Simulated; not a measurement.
# The gap of CsGeCl3 (R3m): a ladder of methods and an error budget

Aim: a best estimate of the quasiparticle gap of CsGeCl3 (R3m), with each correction and its cost laid out.

Method: density functionals, hybrids, G0W0, plane waves, PAW.

## (1) Set-up

Symmetry: R3m, No. 160, trigonal system. The conventional cell has a = 7.694 Å, b = 7.694 Å, c = 9.535 Å, α = 90.00°, β = 90.00°, γ = 120.00°. Nearest to Cs lie 12 Cl at 3.86 to 3.90 Å. Nearest to Ge lie 3 Cl at 2.37 Å. Nearest to Cl lie 2 Ge at 2.37 to 3.10 Å and 4 Cs at 3.86 to 3.90 Å. Farther neighbours and most contacts between anions are not listed.

The cell and positions are those that the Materials Project relaxed with its own functionals (PBE, PBE+U or r2SCAN), kept fixed. At the settings of the band run the largest force is still 0.31 eV/Å. Spin-orbit coupling is left out unless a step names it. The default PAW set here is soft_2. Its files were made with PBE.

## (2) PBE bands

Levels along a band path, at the cheap level, show where the edges lie and whether the meshes to come will hold them.

This step: DFT, PBE, plane waves, PAW.

input.yaml

```yaml
crystal:
  lattice:
    - [3.8468163907, 2.2209604787, 3.1783005336]
    - [-3.8468163907, 2.2209604787, 3.1783005336]
    - [0.0, -4.4419209574, 3.1783005336]
  atoms:
    - { symbol: Cs, position: [0.99840335, 0.99840335, 0.99840335] }
    - { symbol: Ge, position: [0.51553315, 0.51553315, 0.51553315] }
    - { symbol: Cl, position: [0.49671267, 0.49671267, 0.94863817] }
    - { symbol: Cl, position: [0.49671267, 0.94863817, 0.49671267] }
    - { symbol: Cl, position: [0.94863817, 0.49671267, 0.49671267] }
kpoints:
  mp_grid: { grid: [4, 4, 4] }
  band_path:
    path:
      - [[0.0, 0.0, 0.0], [0.5, 0.5, 0.5], [0.5077962408517, 0.4922037591483, 0.5]]
      - [[0.4999999999992, -0.4922037591481, 0.4922037591489], [0.4999999999999, 4.130106210979e-13, -2.950515299888e-13], [0.0, 0.0, 0.0], [0.4961018795736, -0.4961018795736, -2.705948503181e-18]]
      - [[0.5038981204254, 1.235427315498e-13, 0.4961018795745], [0.4999999999996, 1.18029770102e-13, 0.5000000000003], [0.0, 0.0, 0.0]]
    npoints: 10
hamiltonian:
  xc: pbe
scf:
  occupations: { method: fermi_dirac, width: 0.02 }
  n_extra_bands: 5
output:
  forces: true
  stress: true
  eigenvalues: true
  write_density: true
  write_potential: true
  elf: true
  volumetric_format: npy
```

On the command line:

```bash
dft run input.yaml --threads 3 --pin off --max-ram 64512MiB --backend cuda --events-out ev --progress --plain --runs-dir out --devices 1 --max-vram 24GiB  # rebuilt from the run's record
```

Numbers of over 12 decimals in the logs are rounded to 6 here.

Log:

```text
scf.n_extra_bands = 5 over 22 filled bands (N_el = 44.0): the run solves 27 bands
GPUs: using 1 of 1 available (devices: 1).
Engine: dft, x86_64-unknown-linux-gnu
Pseudopotentials: kind: paw
Pseudopotential: Cs, paw, valence charge 9, recommended cutoff 420 eV (normal), Cs.paw
Pseudopotential: Ge, paw, valence charge 14, recommended cutoff 420 eV (normal), Ge.paw
Pseudopotential: Cl, paw, valence charge 7, recommended cutoff 420 eV (normal), Cl.paw
Functional definition: PBE
  parameter kappa = 0.804
  parameter beta = 0.066725
  exchange = pbe_x(kappa = kappa, mu = beta*pi^2/3)
  correlation = pbe_c(beta = beta)
device memory: the entry about to start is reckoned to put 1.5 GiB on a device that reports 73.6 GiB free (of which the cap on the GPU budget leaves the run 24.0 GiB)
GPU FFT provider: cuFFT
GPU libraries: cuBLAS 13.8.2, cuFFT 12.4.0, cuSOLVER 12.3.4
Crystal: 5 atoms, lattice volume = 162.925 Å³
Basis set: ecut = 420 eV, 3179 PW (Γ), exchange–correlation on 80×80×80 points (8 copies of the dense FFT grid, shifted against one another)
Bands: 27, of which v1, the nominal top of the filled ones, is band 22 counted from 1 (21 counted from 0)
Symmetry: 6 space group operations
Space group: R3m (ITA 160), of the structure as read, at distance tolerance 5.5e-5 Å
k-points: 13 of 64 (time reversal used)
Non-local potential: Cs, projectors of the file, l = 0: 3, l = 1: 2, l = 2: 2, l = 3: 2
Non-local potential: Ge, projectors of the file, l = 0: 2, l = 1: 2, l = 2: 3, l = 3: 1
Non-local potential: Cl, projectors of the file, l = 0: 2, l = 1: 2, l = 2: 2
PAW form: soft (Blöchl's): semilocal exchange-correlation on the pseudo side does not see the compensation charge
PAW one-centre angular grid: Cs, 194 points (default); XC on 64 Gauss nodes
PAW one-centre angular grid: Ge, 590 points (default); XC on 64 Gauss nodes
PAW one-centre angular grid: Cl, 110 points (default); XC on 64 Gauss nodes
Initial density: superposition of atomic densities (neutral atoms: chi_scale 0, normalization atom), corrected by the library's trained network
Initial wavefunctions: pseudopotential atomic-orbital guess
GPU buffer pool allocated for 64000 grid points (all kernels)
GPU transforms: local potential and band sums: pruned to the plane-wave sphere, on 40×40×40
Functional: x = pbe(κ = 0.804, μ = 0.219515), c = pbe(β = 0.066725)
SCF iter   1: F=—  HF=-13211.044054 eV  |F-HF|=—  |Δ(HF+E_count)|=         —  Δρ=8.84e-4  dr2=1.65e-3  ethr=1.77e-3  ⟨swp⟩=8.2  Hψ=1722  notcnv=0
preconditioner: auto → Resta (q_TF=auto, 2.193 Å⁻¹)  ε∞=3.2  [insulator: Δε(μ)=2.110 eV  Ē_g=10.989 eV  σ=0.020 eV  W_gap=1.00  n_scr=26 (ndim 8)  ℏωp=16.5 eV  f_vac=0.066  D(μ)=0.00/eV (n_scr^D=0)  ε∞_Penn≈3.2]
SCF iter   2: F=—  HF=-13211.044298 eV  |F-HF|=—  |Δ(HF+E_count)|=   2.45e-4  Δρ=4.05e-4  dr2=2.06e-4  ethr=3.76e-6  ⟨swp⟩=3.4  Hψ=904  notcnv=0  defer=13
SCF iter   3: F=—  HF=-13211.044403 eV  |F-HF|=—  |Δ(HF+E_count)|=   1.04e-4  Δρ=1.39e-4  dr2=2.46e-5  ethr=4.68e-7  ⟨swp⟩=2.0  Hψ=520  notcnv=0  defer=13
SCF iter   4: F=—  HF=-13211.044429 eV  |F-HF|=—  |Δ(HF+E_count)|=   2.66e-5  Δρ=3.07e-5  dr2=1.76e-6  ethr=5.59e-8  ⟨swp⟩=2.0  Hψ=624  notcnv=0  defer=13
SCF iter   5: F=—  HF=-13211.044432 eV  |F-HF|=—  |Δ(HF+E_count)|=   2.69e-6  Δρ=1.15e-5  dr2=2.53e-7  ethr=3.99e-9  ⟨swp⟩=2.0  Hψ=624  notcnv=0  defer=13
SCF iter   6: F=-13211.044432 eV  HF=-13211.044432 eV  |F-HF|=3.43e-8  |Δ(HF+E_count)|=   3.43e-7  Δρ=3.77e-6  dr2=2.23e-8  ethr=2.27e-10  ⟨swp⟩=13.2  Hψ=3132  notcnv=0
SCF 1 converged in 6 iterations: F = -13211.044432 eV  dr2 = 2.23e-8
[...]
device memory: the entry about to start is reckoned to put 4.0 GiB on a device that reports 74.3 GiB free (of which the cap on the GPU budget leaves the run 24.0 GiB)
NSCF: frozen V_eff on 73 k-points, pencils in batches of 32, up to order 120
SCF converged after 6 iterations
Free energy (F): -13211.044432 eV
Harris-Foulkes:  -13211.044432 eV  (|F-HF|=3.43e-8)
Internal energy: -13211.044432 eV  (E = F + TS)
E sigma→0 (E₀):  -13211.044432 eV
Fermi energy:    4.838412 eV
--- Per-component energies (eV) ---
  E_band       = -332.111894
  E_kinetic    = 734.725492
  E_local      = -4205.349591  (includes V_loc(G=0)·N_el)
  E_nonlocal   = 529.070299
  E_hartree    = 1739.551977
  E_xc         = -571.437793
  E_vxc        = -556.888037  (∫ρ·V_xc dr)
  E_paw        = -9058.189715  (= ΣΔE_a)
  E_vpaw       = -312.771002  (= ΣTr[D̂ρ^β])
  E_aug_tail   = 0.000586  (compensation charges beyond the density's cutoff)
  E_ewald      = -2379.415687
  E_smearing   = -0.000000  (= −TS)
  E_closure    = 0.000000  (closes the sum)
  Σ components = -13211.044432   (vs F -13211.044432, Δ=0.00e0)
--- Forces (eV/Å), atoms counted from 1 ---
  atom   1  Cs     0.00000000    -0.00000000     0.00629492
  atom   2  Ge     0.00000000     0.00000000    -0.31296543
  atom   3  Cl    -0.00000000    -0.19679642     0.10222910
  atom   4  Cl    -0.17043070     0.09839821     0.10222910
  atom   5  Cl     0.17043070     0.09839821     0.10222910
  max |Σ_I F_I| component: 1.68e-5 eV/Å
--- Stress (GPa, compression-positive) ---
        1.134632      -0.000000      -0.000000
       -0.000000       1.134632       0.000000
        0.000000       0.000000       0.996418
  P = ⅓ Tr σ = 1.0886 GPa (10.886 kbar)
--- Band table (eV; the first three rows and the last of 13) ---
  k-point 0: bands = [... 18 lower, 1.1262, 1.2266, 1.2266, 1.4335, 7.3752, 8.1260, 8.1260, 8.7596, ... 1 higher]
  k-point 1: bands = [... 18 lower, 1.0499, 1.1152, 1.1863, 1.6920, 7.8568, 8.1524, 8.5123, 8.6132, ... 1 higher]
  k-point 2: bands = [... 18 lower, 0.9986, 1.1019, 1.1234, 2.2043, 6.7022, 8.6094, 9.0013, 9.0695, ... 1 higher]
  k-point 12: bands = [... 18 lower, 1.4860, 1.4860, 1.5475, 3.7940, 5.8986, 5.8986, 5.9308, 9.1730, ... 1 higher]
```

The job ended after 4.2 s (1 × NVIDIA H100 80GB HBM3 (shared by 3 runs) with 3 threads of AMD EPYC 7R13 (Zen 3), shared host; peak memory 1 GiB; 4.1 s of CPU time).

In the SCF lines HF is the Harris–Foulkes energy and dr2 the Hartree energy of the density residual, in eV; the loop may stop once dr2 is under the threshold and the program's other checks hold. Hψ counts applications of the Hamiltonian.

Numbers from this step:

```
pressure             : 1.089 GPa
filled bands         : 22
gap                  : 2.104 eV
valence top at       : T
conduction bottom at : H_2
least direct gap     : 2.105 eV
```

The gap is indirect, with the least direct gap 0.001 eV higher.

The electronic bands at the labelled points (eV, zero at the top of the highest nominally filled band):

| point | band 19 | band 20 | band 21 | band 22 | band 23 | band 24 | band 25 | band 26 |
| --- | --- | --- | --- | --- | --- | --- | --- | --- |
| Γ | -2.67 | -2.57 | -2.57 | -2.36 | 3.58 | 4.33 | 4.33 | 4.97 |
| halfway | -2.51 | -2.51 | -2.47 | -1.66 | 3.76 | 3.76 | 3.93 | 4.87 |
| T | -2.31 | -2.31 | -2.25 | 0.00 | 2.10 | 2.10 | 2.14 | 5.38 |
| halfway | -2.31 | -2.31 | -2.25 | 0.00 | 2.10 | 2.10 | 2.14 | 5.38 |
| H2 | -2.31 | -2.31 | -2.25 | 0.00 | 2.10 | 2.11 | 2.14 | 5.38 |
| jump to H0 | -2.31 | -2.31 | -2.25 | 0.00 | 2.10 | 2.11 | 2.14 | 5.38 |
| halfway | -2.64 | -2.53 | -2.42 | -1.04 | 2.51 | 3.68 | 3.85 | 5.34 |
| L | -2.80 | -2.69 | -2.67 | -1.59 | 2.91 | 4.82 | 5.21 | 5.28 |
| halfway | -2.74 | -2.68 | -2.61 | -2.10 | 4.06 | 4.36 | 4.72 | 4.82 |
| Γ | -2.67 | -2.57 | -2.57 | -2.36 | 3.58 | 4.33 | 4.33 | 4.97 |
| halfway | -2.87 | -2.64 | -2.57 | -1.80 | 3.97 | 4.14 | 4.77 | 5.08 |
| S0 | -2.75 | -2.73 | -2.28 | -0.75 | 2.48 | 2.56 | 4.97 | 5.57 |
| jump to S2 | -2.75 | -2.73 | -2.28 | -0.75 | 2.48 | 2.56 | 4.97 | 5.57 |
| halfway | -2.75 | -2.73 | -2.28 | -0.75 | 2.48 | 2.56 | 4.97 | 5.57 |
| F | -2.75 | -2.73 | -2.28 | -0.75 | 2.48 | 2.56 | 4.97 | 5.57 |
| halfway | -2.74 | -2.64 | -2.48 | -1.86 | 4.01 | 4.05 | 4.60 | 5.08 |
| Γ | -2.67 | -2.57 | -2.57 | -2.36 | 3.58 | 4.33 | 4.33 | 4.97 |

ELF in the ab plane of the conventional cell at fractional z = 0.314, with atoms of Cs and Cl within 0.2 Å of it. It is the smooth field of the valence electrons, not physical close to the nuclei.

Ten even steps from '_' (0.01) to '@' (0.88), each cell a mean:
```
____::**%%@@@@%%++..__::**%%@@@@%%++..____
__--##@@@@@@@@%%==__..**@@@@@@@@@@**..____
::##@@%%##%%@@##::__==%%@@%%%%@@@@++..____
**@@@@++==%%@@++..::##@@##==##@@%%==____..
%%@@@@**##@@##--..==%%@@##**@@@@##::____--
@@@@@@@@@@##==..::++%%@@@@@@@@%%==____..++
%%@@@@%%**--....::==##@@@@@@##==______..++
**##**==::........::++####++::__________--
::::......::--::..__..--::____..::::______
____..--++****==::________..==####**--____
__..++##@@@@%%##==..____--##@@@@@@@@**..__
::**@@@@%%%%@@%%++____--%%@@@@@@@@@@##::__
++@@@@##++%%@@%%==__::%%@@%%++++@@@@**..__
%%@@@@++**@@@@##..__**@@%%--__==@@@@==__::
@@@@@@%%@@@@%%--__--%%@@##::--%%@@##..__++
%%@@@@@@@@%%==____++@@@@%%##%%@@%%--__..++
##%%%%##**--____..++@@@@@@@@@@%%==____..==
--==----..________--##%%@@%%**::________..
__________________..--++==::..____________
__________::--::____________..::--..______
______..++####**--______..==**##**==..____
```
Columns run along a (7.7 Å), rows up along b (7.7 Å), edges of the conventional cell, whose origin can differ from the input's. Atoms in or near the plane, at fractional coordinates: Cs at (0.67, 0.33), Cl at (0.18, 0.37), Cl at (0.18, 0.82), Cl at (0.63, 0.82).

Valence density in the ab plane of the conventional cell at fractional z = 0.314, with atoms of Cs and Cl within 0.2 Å of it. It is the smooth field of the valence electrons, not physical close to the nuclei.

Ten even steps from '0' (0.0 e/Å³) to '9' (1.7 e/Å³), each cell a mean:
```
000123210000013310000
001478520001368631000
015879620003788830000
038439510026817720000
159687210138879410000
158963100137984100000
134321000123421000000
011100000011100000000
000000100000000000000
000012210000000010000
000245410000012332000
003799620000145653100
027749610001454563100
159458300003631452000
159984100015533641000
146631000025656410000
012100000013553100000
000000000011210000000
000000000000000000000
000000000000000000000
000000000000000000000
```
Columns run along a (7.7 Å), rows up along b (7.7 Å), edges of the conventional cell, whose origin can differ from the input's. Atoms in or near the plane, at fractional coordinates: Cs at (0.67, 0.33), Cl at (0.18, 0.37), Cl at (0.18, 0.82), Cl at (0.63, 0.82).

## (3) LDA

A second semilocal functional shows how much of the gap hangs on that choice alone.

This step: DFT, LDA, plane waves, PAW.

input.yaml

```yaml
crystal:
  lattice:
    - [3.8468163907, 2.2209604787, 3.1783005336]
    - [-3.8468163907, 2.2209604787, 3.1783005336]
    - [0.0, -4.4419209574, 3.1783005336]
  atoms:
    - { symbol: Cs, position: [0.99840335, 0.99840335, 0.99840335] }
    - { symbol: Ge, position: [0.51553315, 0.51553315, 0.51553315] }
    - { symbol: Cl, position: [0.49671267, 0.49671267, 0.94863817] }
    - { symbol: Cl, position: [0.49671267, 0.94863817, 0.49671267] }
    - { symbol: Cl, position: [0.94863817, 0.49671267, 0.49671267] }
kpoints:
  mp_grid: { grid: [4, 4, 4] }
  band_path:
    path:
      - [0.0, 0.0, 0.0]
      - [0.5, 0.5, 0.5]
      - [0.5077962409, 0.4922037591, 0.5]
      - [0.5, -0.4922037591, 0.4922037591]
      - [0.5, 0.0, 0.0]
      - [0.4961018796, -0.4961018796, 0.0]
      - [0.5038981204, 0.0, 0.4961018796]
      - [0.5, 0.0, 0.5]
    npoints: 1
hamiltonian:
  xc: lda
scf:
  occupations: { method: fixed }
  n_extra_bands: 5
output:
  forces: true
  stress: true
  eigenvalues: true
```

Log:

```text
[...]
GPUs: using 1 of 1 available (devices: 1).
[...]
GPU FFT provider: cuFFT
GPU libraries: cuBLAS 13.8.2, cuFFT 12.4.0, cuSOLVER 12.3.4
Crystal: 5 atoms, lattice volume = 162.925 Å³
Basis set: ecut = 420 eV, 3179 PW (Γ)
Bands: 27, of which v1, the nominal top of the filled ones, is band 22 counted from 1 (21 counted from 0)
Symmetry: 6 space group operations
[...]
k-point 0: bands = [... 18 lower, 0.8642, 0.9692, 0.9692, 1.1569, 6.6761, 7.5517, 7.5517, 8.2676, ... 1 higher]
  k-point 1: bands = [... 18 lower, 0.7781, 0.8493, 0.9248, 1.3951, 7.2289, 7.6810, 7.9569, 8.0422, ... 1 higher]
  k-point 2: bands = [... 18 lower, 0.7224, 0.8339, 0.8542, 1.8862, 6.2702, 7.9903, 8.4822, 8.6309, ... 1 higher]
  k-point 12: bands = [... 18 lower, 1.2387, 1.2387, 1.3042, 3.4643, 5.4319, 5.4319, 5.4486, 8.5215, ... 1 higher]
[key lines of the parts left out:]
SCF converged after 7 iterations
Free energy (F): -12859.371998 eV
Fermi energy:    3.464312 eV
P = ⅓ Tr σ = -1.8624 GPa (-18.624 kbar)
```

It took 2.4 s on 1 × NVIDIA H100 80GB HBM3 (shared by 3 runs) with 3 threads; peak memory 0.94 GiB; 3 s of CPU time.

Numbers from this step:

```yaml
pressure: -1.862 GPa
gap: 1.965 eV
valence_top_at: T
conduction_bottom_at: H_2
least_direct_gap: 1.967 eV
```

The gap stands −0.14 eV against PBE.

## (4) PBE+SOC

The many-body steps leave out spin-orbit coupling, so its effect is taken from a two-component run, with twice the bands.

This step: DFT, PBE with spin-orbit coupling, plane waves, PAW.

Changes to input.yaml since step 3:

```diff
@@ -25,6 +25,9 @@
 hamiltonian:
-  xc: lda
+  xc: pbe
 scf:
   occupations: { method: fixed }
-  n_extra_bands: 5
+  n_extra_bands: 10
+magnetization:
+  noncollinear: true
+  spin_orbit: true
 output:
@@ -33 +36,5 @@
   eigenvalues: true
+  write_density: true
+  write_potential: true
+  elf: true
+  volumetric_format: npy
```

Log:

```text
[...]
GPUs: using 1 of 1 available (devices: 1).
[...]
non-collinear run that drives no moment, with spin-orbit: no starting moment large enough to seed its density (crystal.atoms[].spin), no starting occupations that ask for one, no magnetisation constraint and no magnetic field, so the semilocal B_xc is pinned to zero
[...]
k-point 0: bands = [... 40 lower, 1.2764, 1.2764, 1.4494, 1.4494, 7.3757, 7.3757, 8.1246, 8.1246, ... 6 higher]
  k-point 1: bands = [... 40 lower, 1.1830, 1.2058, 1.6671, 1.7241, 7.8541, 7.8551, 8.1418, 8.1496, ... 6 higher]
  k-point 2: bands = [... 40 lower, 1.1348, 1.1348, 2.2055, 2.2055, 6.6975, 6.6975, 8.6092, 8.6092, ... 6 higher]
  k-point 12: bands = [... 40 lower, 1.5553, 1.5553, 3.7932, 3.7932, 5.8102, 5.8102, 5.9508, 5.9508, ... 6 higher]
[key lines of the parts left out:]
SCF converged after 8 iterations
Magnetization: |M| = 0.0000 μB,  M = (+0.0000, +0.0000, +0.0000) μB
Free energy (F): -13215.422810 eV
Fermi energy:    3.793196 eV
P = ⅓ Tr σ = 1.0853 GPa (10.853 kbar)
```

Run time: 3.1 s. Hardware: 1 × NVIDIA H100 80GB HBM3 (shared by 3 runs) with 3 threads; peak memory 1.2 GiB.

This step gave:

* pressure: 1.085 GPa
* gap: 2.010 eV
* valence top at: H_2
* conduction bottom at: H_2
* least direct gap: 2.010 eV

The gap stands −0.09 eV against PBE.

## (5) r2SCAN

The meta-GGA depends on the orbitals through the kinetic-energy density, which usually opens the gap somewhat.

This step: DFT, r2SCAN, plane waves, PAW.

Changes to input.yaml since step 4:

```diff
@@ -25,9 +25,6 @@
 hamiltonian:
-  xc: pbe
+  xc: r2scan
 scf:
   occupations: { method: fixed }
-  n_extra_bands: 10
-magnetization:
-  noncollinear: true
-  spin_orbit: true
+  n_extra_bands: 5
 output:
```

Log:

```text
[...]
GPUs: using 1 of 1 available (devices: 1).
[...]
GPU FFT provider: cuFFT
GPU libraries: cuBLAS 13.8.2, cuFFT 12.4.0, cuSOLVER 12.3.4
Crystal: 5 atoms, lattice volume = 162.925 Å³
Basis set: ecut = 500 eV, 4103 PW (Γ), exchange–correlation on 160×160×160 points (64 copies of the dense FFT grid, shifted against one another)
[...]
k-point 0: bands = [... 18 lower, 0.7047, 0.8096, 0.8096, 1.0689, 7.6472, 8.2439, 8.2439, 8.9610, ... 1 higher]
  k-point 1: bands = [... 18 lower, 0.6362, 0.6958, 0.7695, 1.3644, 8.0737, 8.3507, 8.6426, 8.7570, ... 1 higher]
  k-point 2: bands = [... 18 lower, 0.5842, 0.6839, 0.7072, 1.9209, 6.8048, 8.8549, 9.1474, 9.2571, ... 1 higher]
  k-point 12: bands = [... 18 lower, 1.0765, 1.0765, 1.1370, 3.5763, 5.9843, 5.9843, 6.0698, 9.5392, ... 1 higher]
[key lines of the parts left out:]
SCF converged after 7 iterations
Free energy (F): -13247.053462 eV
Fermi energy:    3.576340 eV
P = ⅓ Tr σ = 0.0533 GPa (0.533 kbar)
```

It took 4.9 s on 1 × NVIDIA H100 80GB HBM3 (shared by 3 runs) with 3 threads; peak memory 1.2 GiB; 5.1 s of CPU time.

This step gave:

| Property | Result |
| --- | --- |
| pressure | 0.05330 GPa |
| gap | 2.408 eV |
| valence top at | T |
| conduction bottom at | T |
| least direct gap | 2.408 eV |

The gap stands +0.30 eV against PBE.

## (6) HSE06

HSE06 mixes in a quarter of exact exchange at short range. Exchange couples all pairs of k points, which makes a full band path dear, so levels are read on the mesh and at chosen points.

This step: DFT, HSE06, plane waves, PAW.

Changes to input.yaml since step 5:

```diff
@@ -25,3 +25,3 @@
 hamiltonian:
-  xc: r2scan
+  xc: hse06
 scf:
@@ -33,5 +33 @@
   eigenvalues: true
-  write_density: true
-  write_potential: true
-  elf: true
-  volumetric_format: npy
```

Log:

```text
[...]
P = ⅓ Tr σ = 0.4666 GPa (4.666 kbar)
--- Band table (eV; the first three rows and the last of 13) ---
  k-point 0: bands = [... 18 lower, 0.1140, 0.2557, 0.2557, 0.5564, 7.7056, 8.4577, 8.4577, 9.1959, ... 1 higher]
  k-point 1: bands = [... 18 lower, 0.0705, 0.1098, 0.2078, 0.9213, 8.2273, 8.6205, 8.8628, 8.9701, ... 1 higher]
  k-point 2: bands = [... 18 lower, 0.0065, 0.1032, 0.1372, 1.5616, 7.0876, 8.9848, 9.3924, 9.6469, ... 1 higher]
  k-point 12: bands = [... 18 lower, 0.5119, 0.5119, 0.5701, 3.3608, 6.2127, 6.2127, 6.2845, 9.5671, ... 1 higher]
[key lines of the parts left out:]
Free energy (F): -13218.828353 eV
Fermi energy:    3.360802 eV
```

The job ended after 31 s (1 × NVIDIA H100 80GB HBM3 (shared by 3 runs) with 3 threads; peak memory 3.2 GiB).

Numbers from this step:

```
gap                  : 2.852 eV
valence top at       : T
conduction bottom at : T
least direct gap     : 2.852 eV
```

The gap stands +0.75 eV against PBE.

[end of part 1 of 3]

[Paths, hosts, dates, memory and timing lines, banners, echoed tables and standing remarks are left out of the program output.]

[Logs are printed without paths, hosts, clocks, repeated set-up lines and the standing remarks that a program may print on its own settings, such as how far it seeks lower states.]

[Runs of the session that timed out or met a known fault of the program may be left out.]

[Cells called generated may have been cut or substituted from an entry of the Crystallography Open Database or the Materials Project.]

[Hosts, paths, dates, database ids (printed as entryN), source tags and the programs' standing remarks are cut or masked in the printed files.]
